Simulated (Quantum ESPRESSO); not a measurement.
# Bands by layer and vacuum level of the (001) face of hcp Be (8-atom slab), part 3 of 5

How far below the vacuum do the levels of the (001) face of hcp Be (8-atom slab) lie, and where along the normal do they sit?

Quantum ESPRESSO 7.5; DFT, PBEsol, plane waves, ultrasoft GBRV pseudopotentials, scalar-relativistic.

So far: The starting structure; Relaxation; Self-consistent run; Planar potential and vacuum level.

## (5) Bands by layer

The bands are solved at chosen points on the fixed potential, and their plane-wave coefficients give each state's share by layer.

The input, bands.in:

```
&control
  calculation = 'bands'
  prefix = 'pes'
  outdir = './tmp'
  pseudo_dir = './pp'
  verbosity = 'high'
/
&system
  ibrav = 0
  nat = 8
  ntyp = 1
  ecutwfc = 40.0
  ecutrho = 200.0
  occupations = 'smearing'
  nbnd = 24
  smearing = 'fd'
  degauss = 0.00367
/
&electrons
  conv_thr = 4.8e-08
  mixing_beta = 0.3
  electron_maxstep = 120
  mixing_mode = 'local-TF'
  diago_full_acc = .true.
/
ATOMIC_SPECIES
Be 9.0122 be_pbesol_v1.4.uspp.F.UPF
CELL_PARAMETERS angstrom
 2.285299930 0.000000000 0.000000000
 -1.142649960 1.979126870 0.000000000
 0.000000000 0.000000000 26.544700220
ATOMIC_POSITIONS crystal
Be 0.333333330 0.666666670 0.736511930
Be 0.666666670 0.333333330 0.668531030
Be 0.333333330 0.666666670 0.601295170
Be 0.666666670 0.333333330 0.533756270
Be 0.333333330 0.666666670 0.466243730
Be 0.666666670 0.333333330 0.398704830
Be 0.333333330 0.666666670 0.331468970
Be 0.666666670 0.333333330 0.263488070
K_POINTS crystal
48
 0.33333333 0.33333333 0.00000000 1
 0.31666667 0.31666667 0.00000000 1
 0.30000000 0.30000000 0.00000000 1
 0.28333333 0.28333333 0.00000000 1
 0.26666667 0.26666667 0.00000000 1
 0.25000000 0.25000000 0.00000000 1
 ! [... 40 more points ...]
 0.36666667 0.26666667 0.00000000 1
 0.35000000 0.30000000 0.00000000 1
```

Launch:

```console
OMP_NUM_THREADS=1 mpirun -n 4 pw.x -nk 4 -in bands.in > bands.out
```

What it wrote:

```text
[banner, memory and clock lines left out]
Program PWSCF v.7.5 starts

          URL

     Atomic positions and unit cell read from directory:
     ./tmp/pes.save/

     Message from routine setup:
     using ibrav=0 with symmetry is DISCOURAGED, use correct ibrav instead

     G-vector sticks info

     bravais-lattice index     =            0
     lattice parameter (alat)  =       4.3186  a.u.
     unit-cell volume          =     810.1982 (a.u.)^3
     number of atoms/cell      =            8
     number of atomic types    =            1
     number of electrons       =        32.00
     number of Kohn-Sham states=           24
     kinetic-energy cutoff     =      40.0000  Ry
     charge density cutoff     =     200.0000  Ry
     Exchange-correlation= SLA  PW   PSX  PSC
                           (   1   4  10   8   0   0   0)

     celldm(1)=   4.318591  celldm(2)=   0.000000  celldm(3)=   0.000000
     celldm(4)=   0.000000  celldm(5)=   0.000000  celldm(6)=   0.000000

     crystal axes: (cart. coord. in units of alat)
               a(1) = (   1.000000   0.000000   0.000000 )
               a(2) = (  -0.500000   0.866025   0.000000 )
               a(3) = (   0.000000   0.000000  11.615412 )

     reciprocal axes: (cart. coord. in units 2 pi/alat)
               b(1) = (  1.000000  0.577351 -0.000000 )
               b(2) = (  0.000000  1.154701  0.000000 )
               b(3) = (  0.000000 -0.000000  0.086093 )

     PseudoPot. # 1 for Be read from file:
     ./pp/be_pbesol_v1.4.uspp.F.UPF
     Pseudo is Ultrasoft, Zval =  4.0
     Generated by new atomic code, or converted to UPF format
     Using radial grid of  769 points,  6 beta functions with:
                l(1) =   0
                l(2) =   0
                l(3) =   0
                l(4) =   1
                l(5) =   1
                l(6) =   2
     Q(r) pseudized with 10 coefficients,  rinner =    1.000   1.000   1.000
                                                       1.000   1.000

     atomic species   valence    mass     pseudopotential
     Be                4.00     9.01220     Be( 1.00)

     12 Sym. Ops., with inversion, found

                                    s                        frac. trans.

      isym =  1     identity

 cryst.   s( 1) = (     1          0          0      )
                  (     0          1          0      )
                  (     0          0          1      )

 cart.    s( 1) = (  1.0000000  0.0000000  0.0000000 )
                  (  0.0000000  1.0000000  0.0000000 )
                  (  0.0000000  0.0000000  1.0000000 )

      isym =  2     180 deg rotation - cart. axis [1,0,0]

 cryst.   s( 2) = (     1          0          0      )
                  (    -1         -1          0      )
                  (     0          0         -1      )

 cart.    s( 2) = (  1.0000000 -0.0000000  0.0000000 )
                  (  0.0000000 -1.0000000  0.0000000 )
                  (  0.0000000  0.0000000 -1.0000000 )

      isym =  3     120 deg rotation - cryst. axis [0,0,1]

 cryst.   s( 3) = (     0          1          0      )
                  (    -1         -1          0      )
                  (     0          0          1      )

 cart.    s( 3) = ( -0.5000000 -0.8660258  0.0000000 )
                  (  0.8660250 -0.5000000  0.0000000 )
                  (  0.0000000  0.0000000  1.0000000 )

      isym =  4     120 deg rotation - cryst. axis [0,0,-1]

 cryst.   s( 4) = (    -1         -1          0      )
                  (     1          0          0      )
                  (     0          0          1      )

 cart.    s( 4) = ( -0.5000000  0.8660258  0.0000000 )
                  ( -0.8660250 -0.5000000  0.0000000 )
                  (  0.0000000  0.0000000  1.0000000 )

      isym =  5     180 deg rotation - cryst. axis [0,1,0]

 cryst.   s( 5) = (    -1         -1          0      )
[...]
cart.    s( 5) = ( -0.5000000 -0.8660258  0.0000000 )
[...]
isym =  6     180 deg rotation - cryst. axis [1,1,0]

 cryst.   s( 6) = (     0          1          0      )
[...]
cart.    s( 6) = ( -0.5000000  0.8660258  0.0000000 )
[...]
isym =  7     inversion

 cryst.   s( 7) = (    -1          0          0      )
[...]
cart.    s( 7) = ( -1.0000000 -0.0000000  0.0000000 )
[...]
isym =  8     inv. 180 deg rotation - cart. axis [1,0,0]

 cryst.   s( 8) = (    -1          0          0      )
[...]
cart.    s( 8) = ( -1.0000000  0.0000000  0.0000000 )
[...]
isym =  9     inv. 120 deg rotation - cryst. axis [0,0,1]

 cryst.   s( 9) = (     0         -1          0      )
[...]
cart.    s( 9) = (  0.5000000  0.8660258  0.0000000 )
[...]
isym = 10     inv. 120 deg rotation - cryst. axis [0,0,-1]

 cryst.   s(10) = (     1          1          0      )
[...]
cart.    s(10) = (  0.5000000 -0.8660258  0.0000000 )
[...]
isym = 11     inv. 180 deg rotation - cryst. axis [0,1,0]

 cryst.   s(11) = (     1          1          0      )
                  (     0         -1          0      )
                  (     0          0          1      )

 cart.    s(11) = (  0.5000000  0.8660258  0.0000000 )
                  (  0.8660250 -0.5000000  0.0000000 )
                  (  0.0000000  0.0000000  1.0000000 )

      isym = 12     inv. 180 deg rotation - cryst. axis [1,1,0]

 cryst.   s(12) = (     0         -1          0      )
                  (    -1          0          0      )
                  (     0          0          1      )

 cart.    s(12) = (  0.5000000 -0.8660258  0.0000000 )
                  ( -0.8660250 -0.5000000  0.0000000 )
                  (  0.0000000  0.0000000  1.0000000 )

   Cartesian axes

     site n.     atom                  positions (alat units)
         1        Be     tau(   1) = (  -0.0000000   0.5773500   8.5548895  )
         2        Be     tau(   2) = (   0.5000000   0.2886750   7.7652633  )
         3        Be     tau(   3) = (  -0.0000000   0.5773500   6.9842911  )
         4        Be     tau(   4) = (   0.5000000   0.2886750   6.1997990  )
         5        Be     tau(   5) = (  -0.0000000   0.5773500   5.4156130  )
         6        Be     tau(   6) = (   0.5000000   0.2886750   4.6311209  )
         7        Be     tau(   7) = (  -0.0000000   0.5773500   3.8501487  )
         8        Be     tau(   8) = (   0.5000000   0.2886750   3.0605225  )

   Crystallographic axes

     site n.     atom                  positions (cryst. coord.)
[...]
6        Be     tau(   6) = (  0.6666667  0.3333333  0.3987048  )
         7        Be     tau(   7) = (  0.3333333  0.6666667  0.3314690  )
         8        Be     tau(   8) = (  0.6666667  0.3333333  0.2634881  )

     number of k points=    48  Fermi-Dirac smearing, width (Ry)=  0.0037
                       cart. coord. in units 2pi/alat
        k(    1) = (   0.3333333   0.5773505   0.0000000), wk =   0.0416667
        k(    2) = (   0.3166667   0.5484830   0.0000000), wk =   0.0416667
        k(    3) = (   0.3000000   0.5196155   0.0000000), wk =   0.0416667
        k(    4) = (   0.2833333   0.4907480   0.0000000), wk =   0.0416667
        k(    5) = (   0.2666667   0.4618804   0.0000000), wk =   0.0416667
        k(    6) = (   0.2500000   0.4330129   0.0000000), wk =   0.0416667
        k(    7) = (   0.2333333   0.4041454   0.0000000), wk =   0.0416667
        k(    8) = (   0.2166667   0.3752779   0.0000000), wk =   0.0416667
        k(    9) = (   0.2000000   0.3464103   0.0000000), wk =   0.0416667
        k(   10) = (   0.1833333   0.3175428   0.0000000), wk =   0.0416667
        k(   11) = (   0.1666667   0.2886753   0.0000000), wk =   0.0416667
        k(   12) = (   0.1500000   0.2598077   0.0000000), wk =   0.0416667
        k(   13) = (   0.1333333   0.2309402   0.0000000), wk =   0.0416667
        k(   14) = (   0.1166667   0.2020727   0.0000000), wk =   0.0416667
        k(   15) = (   0.1000000   0.1732052   0.0000000), wk =   0.0416667
        k(   16) = (   0.0833333   0.1443376   0.0000000), wk =   0.0416667
[...]
cryst. coord.
[...]
k(   41) = (   0.4666667   0.0666667   0.0000000), wk =   0.0416667
        k(   42) = (   0.4500000   0.1000000   0.0000000), wk =   0.0416667
        k(   43) = (   0.4333333   0.1333333   0.0000000), wk =   0.0416667
        k(   44) = (   0.4166667   0.1666667   0.0000000), wk =   0.0416667
        k(   45) = (   0.4000000   0.2000000   0.0000000), wk =   0.0416667
        k(   46) = (   0.3833333   0.2333333   0.0000000), wk =   0.0416667
        k(   47) = (   0.3666667   0.2666667   0.0000000), wk =   0.0416667
        k(   48) = (   0.3500000   0.3000000   0.0000000), wk =   0.0416667

     Dense  grid:    38745 G-vectors     FFT dimensions: (  20,  20, 225)

     Smooth grid:    27639 G-vectors     FFT dimensions: (  18,  18, 216)

     Dynamical RAM for                 wfc:       1.27 MB

     Dynamical RAM for     wfc (w. buffer):       1.27 MB

     Dynamical RAM for           str. fact:       0.59 MB

     Dynamical RAM for           local pot:       0.00 MB

     Dynamical RAM for          nlocal pot:       5.91 MB

     Dynamical RAM for                qrad:       1.14 MB

     Dynamical RAM for          rho,v,vnew:       3.83 MB

     Dynamical RAM for           G-vectors:       2.43 MB

     Dynamical RAM for          h,s,v(r/c):       0.11 MB

     Dynamical RAM for          <psi|beta>:       0.04 MB

     Dynamical RAM for                 psi:       2.53 MB

     Dynamical RAM for                hpsi:       2.53 MB

     Dynamical RAM for                spsi:       2.53 MB

     Dynamical RAM for      wfcinit/wfcrot:       2.55 MB

     Dynamical RAM for           addusdens:      19.36 MB

     The potential is recalculated from file :
     ./tmp/pes.save/charge-density

     negative rho (up, down):  5.281E-05 0.000E+00
     Starting wfcs are   40 randomized atomic wfcs

     Band Structure Calculation
     Davidson diagonalization with overlap

     Computing kpt #:     1  of    12 on this pool

     Computing kpt #:     2  of    12 on this pool
     c_bands:  1 eigenvalues not converged

     Computing kpt #:     3  of    12 on this pool

     Computing kpt #:     4  of    12 on this pool

     Computing kpt #:     5  of    12 on this pool

     Computing kpt #:     6  of    12 on this pool

     Computing kpt #:     7  of    12 on this pool

     Computing kpt #:     8  of    12 on this pool

     Computing kpt #:     9  of    12 on this pool

     Computing kpt #:    10  of    12 on this pool

     Computing kpt #:    11  of    12 on this pool

     Computing kpt #:    12  of    12 on this pool

     ethr =  1.50E-10,  avg # of iterations = 41.0

     End of band structure calculation

          k = 0.3333 0.5774 0.0000 (  3432 PWs)   bands (ev):

   -96.9309 -96.9309 -96.7840 -96.7840 -96.4980 -96.4980 -96.4361 -96.4361
    -0.1251   0.5327   0.9798   0.9798   1.1181   1.1181   1.3719   1.4214
     1.4214   2.4325   2.7321   2.7321   3.7128   5.2180   6.8871   8.2642

          k = 0.3167 0.5485 0.0000 (  3418 PWs)   bands (ev):

   -96.9313 -96.9305 -96.7840 -96.7840 -96.4980 -96.4980 -96.4361 -96.4360
    -0.5297   0.0118   0.5507   0.9534   1.2120   1.2899   1.3898   1.6082
     1.9146   2.3460   2.6963   3.0583   3.9282   5.2667   6.8214   8.1284

          k = 0.3000 0.5196 0.0000 (  3436 PWs)   bands (ev):

   -96.9320 -96.9302 -96.7843 -96.7843 -96.4983 -96.4983 -96.4363 -96.4363
    -1.2905  -0.7750  -0.1868   0.4498   1.0679   1.5547   1.7874   2.1610
     2.2692   2.4209   2.9114   3.6040   4.4337   5.4713   6.6203   7.7676

          k = 0.2833 0.4907 0.0000 (  3454 PWs)   bands (ev):

   -96.9328 -96.9302 -96.7847 -96.7846 -96.4987 -96.4987 -96.4367 -96.4366
    -2.0828  -1.5625  -0.9412  -0.2069   0.6105   1.4373   2.2958   2.4749
     2.4878   2.9593   3.5462   4.2664   5.0614   5.8587   6.3455   7.3727

          k = 0.2667 0.4619 0.0000 (  3468 PWs)   bands (ev):

   -96.9337 -96.9303 -96.7852 -96.7851 -96.4992 -96.4992 -96.4371 -96.4371
    -2.8504  -2.3214  -1.6767  -0.8885   0.0378   1.0729   2.1618   2.6696
     3.2529   3.7332   4.3166   5.0112   5.6237   6.1320   6.3703   7.0255

          k = 0.2500 0.4330 0.0000 (  3474 PWs)   bands (ev):

   -96.9348 -96.9305 -96.7858 -96.7858 -96.4998 -96.4998 -96.4377 -96.4377
[...]
k = 0.2333 0.4041 0.0000 (  3474 PWs)   bands (ev):

[...]
k = 0.2167 0.3753 0.0000 (  3480 PWs)   bands (ev):

[...]
k = 0.2000 0.3464 0.0000 (  3476 PWs)   bands (ev):

[...]
k = 0.1833 0.3175 0.0000 (  3466 PWs)   bands (ev):

[...]
k = 0.1667 0.2887 0.0000 (  3463 PWs)   bands (ev):

[...]
k = 0.1500 0.2598 0.0000 (  3445 PWs)   bands (ev):

[...]
k = 0.1333 0.2309 0.0000 (  3449 PWs)   bands (ev):

[...]
k = 0.1167 0.2021 0.0000 (  3483 PWs)   bands (ev):

[...]
k = 0.1000 0.1732 0.0000 (  3495 PWs)   bands (ev):

[...]
k = 0.0833 0.1443 0.0000 (  3513 PWs)   bands (ev):

[...]
k = 0.4667 0.3464 0.0000 (  3444 PWs)   bands (ev):

[...]
k = 0.4500 0.3753 0.0000 (  3448 PWs)   bands (ev):

[...]
k = 0.4333 0.4041 0.0000 (  3454 PWs)   bands (ev):

[...]
k = 0.4167 0.4330 0.0000 (  3452 PWs)   bands (ev):

[...]
k = 0.4000 0.4619 0.0000 (  3460 PWs)   bands (ev):

[...]
k = 0.3833 0.4907 0.0000 (  3446 PWs)   bands (ev):

[...]
-1.2459  -0.7383  -0.2170   0.0573   0.2441   0.2717   1.3259   1.3326
     3.3061   3.3447   3.8495   4.2753   4.5869   5.2654   6.6196   7.4712

          k = 0.3667 0.5196 0.0000 (  3436 PWs)   bands (ev):

   -96.9319 -96.9303 -96.7842 -96.7842 -96.4983 -96.4982 -96.4363 -96.4362
    -0.8276  -0.2991   0.2239   0.3804   0.5983   0.6168   1.6388   1.6505
     2.5959   2.7369   3.2628   3.6843   4.1889   5.2539   6.7404   7.7552

          k = 0.3500 0.5485 0.0000 (  3430 PWs)   bands (ev):

   -96.9313 -96.9305 -96.7841 -96.7841 -96.4981 -96.4980 -96.4361 -96.4361
    -0.3954   0.1773   0.6933   0.7097   0.9376   0.9824   1.7389   1.7433
     1.7707   2.2858   2.8062   3.1100   3.8777   5.2356   6.8414   8.1128

     XML data file, pseudopotentials, collected wavefunctions

                                        0.00s GPU  (     656 calls)
```

Wall time 39 s (4 MPI ranks of Intel Xeon at 2.50GHz (Skylake/Cascade Lake), shared host); 2.3 min of CPU time.

A(k,E), total over k along the path and E. Zero: Fermi level.

Ten even steps from '_' (0.0 eV⁻¹) to '@' (7.4 eV⁻¹), each cell a mean:
```
__..::....____________::::::..____________::==------::::::__
::::::__________________________________....__......::--::::
....::________________________________..______________::--..
==::--::::..__________________________..________________--==
--**--____::..__________________________________________..::
::--__..____::______________________..::::______________==--
@@--..______..::__________________..::____..__________::..**
**::..__..____....______________..::______--________--::--%%
::::__..__..____--..____________--______....--....==::::**::
::::::..__..______--::______::==..____..__....==--__..**::::
....__....__..______::++==++--____________..::____==++--::..
__..::____..__..____________________..__..__::++**==--::..__
__..::..__..__..__________________..__..__..::----::::::____
____..__..__..__::______________..____........::::::::______
____..::__..__..__::__________....__..__....::::::::________
____....::..__..____::..__..::____..__..__::::::..__________
______..__....__..____......____..__..........______________
______..::....____::__________....__........________________
________::......____::::..::::____..__....::________________
________........::______..______..__....::..________________
__________......__....________::__....::::__________________
__________::......__..::::::::__......::____________________
```
Columns: k along the path (Å⁻¹) from 0 to 4.34; rows upwards: E (eV) from -7.7 to 2.44.

A(k,E), top over k along the path and E. Zero: Fermi level.

Ten even steps from '_' (0.00 eV⁻¹) to '@' (1.74 eV⁻¹), each cell a mean:
```
__..--__..____________......______________..::........::--__
::--::__________________________________..__________....==::
::::..____..__________________________....______________--::
@@--::::::::__________________________::________________::%%
==%%==____::::______________________....________________..--
--::__::____--..____________________::--::______________**--
@@::....____..==__________________::--____..__________++--%%
..::..__..____----______________::==______==________**++::--
::::__..__..____++::__________..++..____::..**::--@@==::==::
..::::..__..______**++______--##::____..____--%%**....==..__
__..__..::__..______++@@@@@@**..__________....____--==::..__
__..--____..____________..__________..__::__::--==----..____
____::::__..__..__________________..__......::::--::::______
____..__..__..__..______________..____........::..::..______
____..--........__..__________....__..__....--....__________
______..::..__::____....____..____::__....::..______________
______........__..______....____..__....::..________________
______..::......__::__________....__........________________
________::::....____::::..::::____..__::....________________
__________::....::______..______::__::..::__________________
__________..::..__::..________::__....::____________________
__________......::__..::::::::__....::..____________________
```
Columns: k along the path (Å⁻¹) from 0 to 4.34; rows upwards: E (eV) from -7.7 to 2.44.

A(k,E), middle over k along the path and E. Zero: Fermi level.

Values in eV⁻¹, 12 rows by 16 columns, each cell a mean:
```
0.4 0.7 0.1 0.0 0.0 0.2 0.5 0.4 0.1 0.0 0.1 1.1 1.4 1.4 1.3 0.4
0.3 0.7 0.2 0.1 0.0 0.0 0.0 0.0 0.0 0.0 0.2 0.1 0.0 0.0 0.5 0.5
0.7 0.6 0.2 0.1 0.0 0.0 0.0 0.0 0.0 0.0 0.3 0.0 0.0 0.0 0.0 0.7
2.4 0.4 0.2 0.1 0.0 0.0 0.0 0.0 0.0 0.2 0.1 0.2 0.0 0.0 0.0 1.4
1.0 0.3 0.3 0.0 0.2 0.0 0.0 0.0 0.1 0.1 0.2 0.4 0.0 0.0 0.3 1.8
0.8 0.4 0.3 0.3 0.0 0.1 0.1 0.1 0.1 0.1 0.3 0.5 0.3 0.6 1.7 0.8
0.4 0.5 0.2 0.3 0.2 0.0 0.0 0.0 0.0 0.4 0.3 0.4 1.5 1.5 0.9 0.3
0.0 0.6 0.3 0.2 0.5 0.1 0.0 0.0 0.4 0.2 0.2 0.5 0.7 1.0 0.6 0.0
0.0 0.4 0.3 0.2 0.2 0.6 0.6 0.6 0.3 0.2 0.3 0.4 0.9 0.4 0.0 0.0
0.0 0.3 0.4 0.3 0.2 0.2 0.1 0.1 0.3 0.3 0.4 0.8 0.1 0.0 0.0 0.0
0.0 0.0 0.8 0.4 0.3 0.2 0.3 0.3 0.2 0.3 0.4 0.5 0.0 0.0 0.0 0.0
0.0 0.0 0.4 0.4 0.3 0.3 0.4 0.4 0.3 0.4 0.7 0.1 0.0 0.0 0.0 0.0
```
Columns: k along the path (Å⁻¹) from 0 to 4.34; rows upwards: E (eV) from -7.7 to 2.44.

Peaks of A(k,E) at the labelled points: for each region the eleven nearest the zero at most, each over 6 % of that point's highest, and the highest may be left out; weight and spread sum the levels within three half widths or 0.3 eV, so near peaks share levels. Peaks of the spectral function, the first 40 of 59 rows:

| point | weight on | E (eV) | A (1/eV) | weight near the peak | rms spread of levels (eV) |
| --- | --- | --- | --- | --- | --- |
| K | total | -2 | 6.474 | 1 | 0 |
| K | total | -1.34 | 6.702 | 1 | 0 |
| K | total | -0.9 | 14.44 | 4 | 0.069 |
| K | total | -0.76 | 14.87 | 5 | 0.143 |
| K | total | -0.46 | 16.74 | 5 | 0.142 |
| K | total | 0.56 | 6.784 | 3 | 0.141 |
| K | total | 0.86 | 12.89 | 2 | 0 |
| K | total | 1.84 | 6.408 | 1 | 0 |
| K | top | -2 | 0.42 | 0.063 | 0 |
| K | top | -1.34 | 1.463 | 0.225 | 0 |
| K | top | -0.76 | 0.828 | 0.428 | 0.111 |
| K | top | -0.46 | 6.673 | 1.289 | 0.077 |
| K | top | 0.56 | 2.022 | 1.288 | 0.125 |
| K | top | 0.86 | 6.39 | 1 | 0 |
| K | top | 1.84 | 1.596 | 0.248 | 0 |
| K | middle | -2 | 4.79 | 0.745 | 0 |
| K | middle | -1.34 | 2.255 | 0.317 | 0 |
| K | middle | -0.9 | 13.24 | 3.069 | 0.066 |
| K | middle | -0.76 | 8.634 | 3.343 | 0.113 |
| K | middle | -0.5 | 2.256 | 1.4 | 0.104 |
| K | middle | 0.56 | 2.444 | 0.38 | 0.009 |
| K | middle | 1.84 | 2.006 | 0.314 | 0 |
| Γ | total | -7.6 | 6.252 | 1 | 0 |
| Γ | total | -6.34 | 6.369 | 1 | 0 |
| Γ | total | -5.02 | 6.326 | 1 | 0 |
| Γ | total | -2.58 | 6.647 | 2 | 0.098 |
| Γ | total | -2.4 | 6.628 | 2 | 0.098 |
| Γ | total | 2.4 | 6.33 | 1 | 0 |
| Γ | top | -7.6 | 1.605 | 0.257 | 0 |
| Γ | top | -6.34 | 1.661 | 0.261 | 0 |
| Γ | top | -5.02 | 1.1 | 0.173 | 0 |
| Γ | top | -2.58 | 2.946 | 0.872 | 0.098 |
| Γ | top | -2.4 | 2.843 | 0.872 | 0.098 |
| Γ | top | 2.4 | 1.111 | 0.176 | 0 |
| Γ | middle | -7.6 | 2.03 | 0.325 | 0 |
| Γ | middle | -6.34 | 1.732 | 0.271 | 0 |
| Γ | middle | -5.02 | 3.693 | 0.585 | 0 |
| Γ | middle | -2.58 | 0.339 | 0.122 | 0.096 |
| Γ | middle | -2.4 | 0.476 | 0.122 | 0.096 |
| Γ | middle | 2.4 | 3.669 | 0.58 | 0 |

(Part 3 of 5 ends here.)

[Logs are printed without paths, hosts, clocks, repeated set-up lines and the standing remarks that a program may print on its own settings, such as how far it seeks lower states.]

[Hosts, paths, dates, database ids (printed as entryN), source tags and the programs' standing remarks are cut or masked in the printed files.]

[Maps of the electrostatic potential energy from the unnamed code leave out the sawtooth potential of an applied field or a dipole correction, so their vacuum need not be flat; work functions include it.]
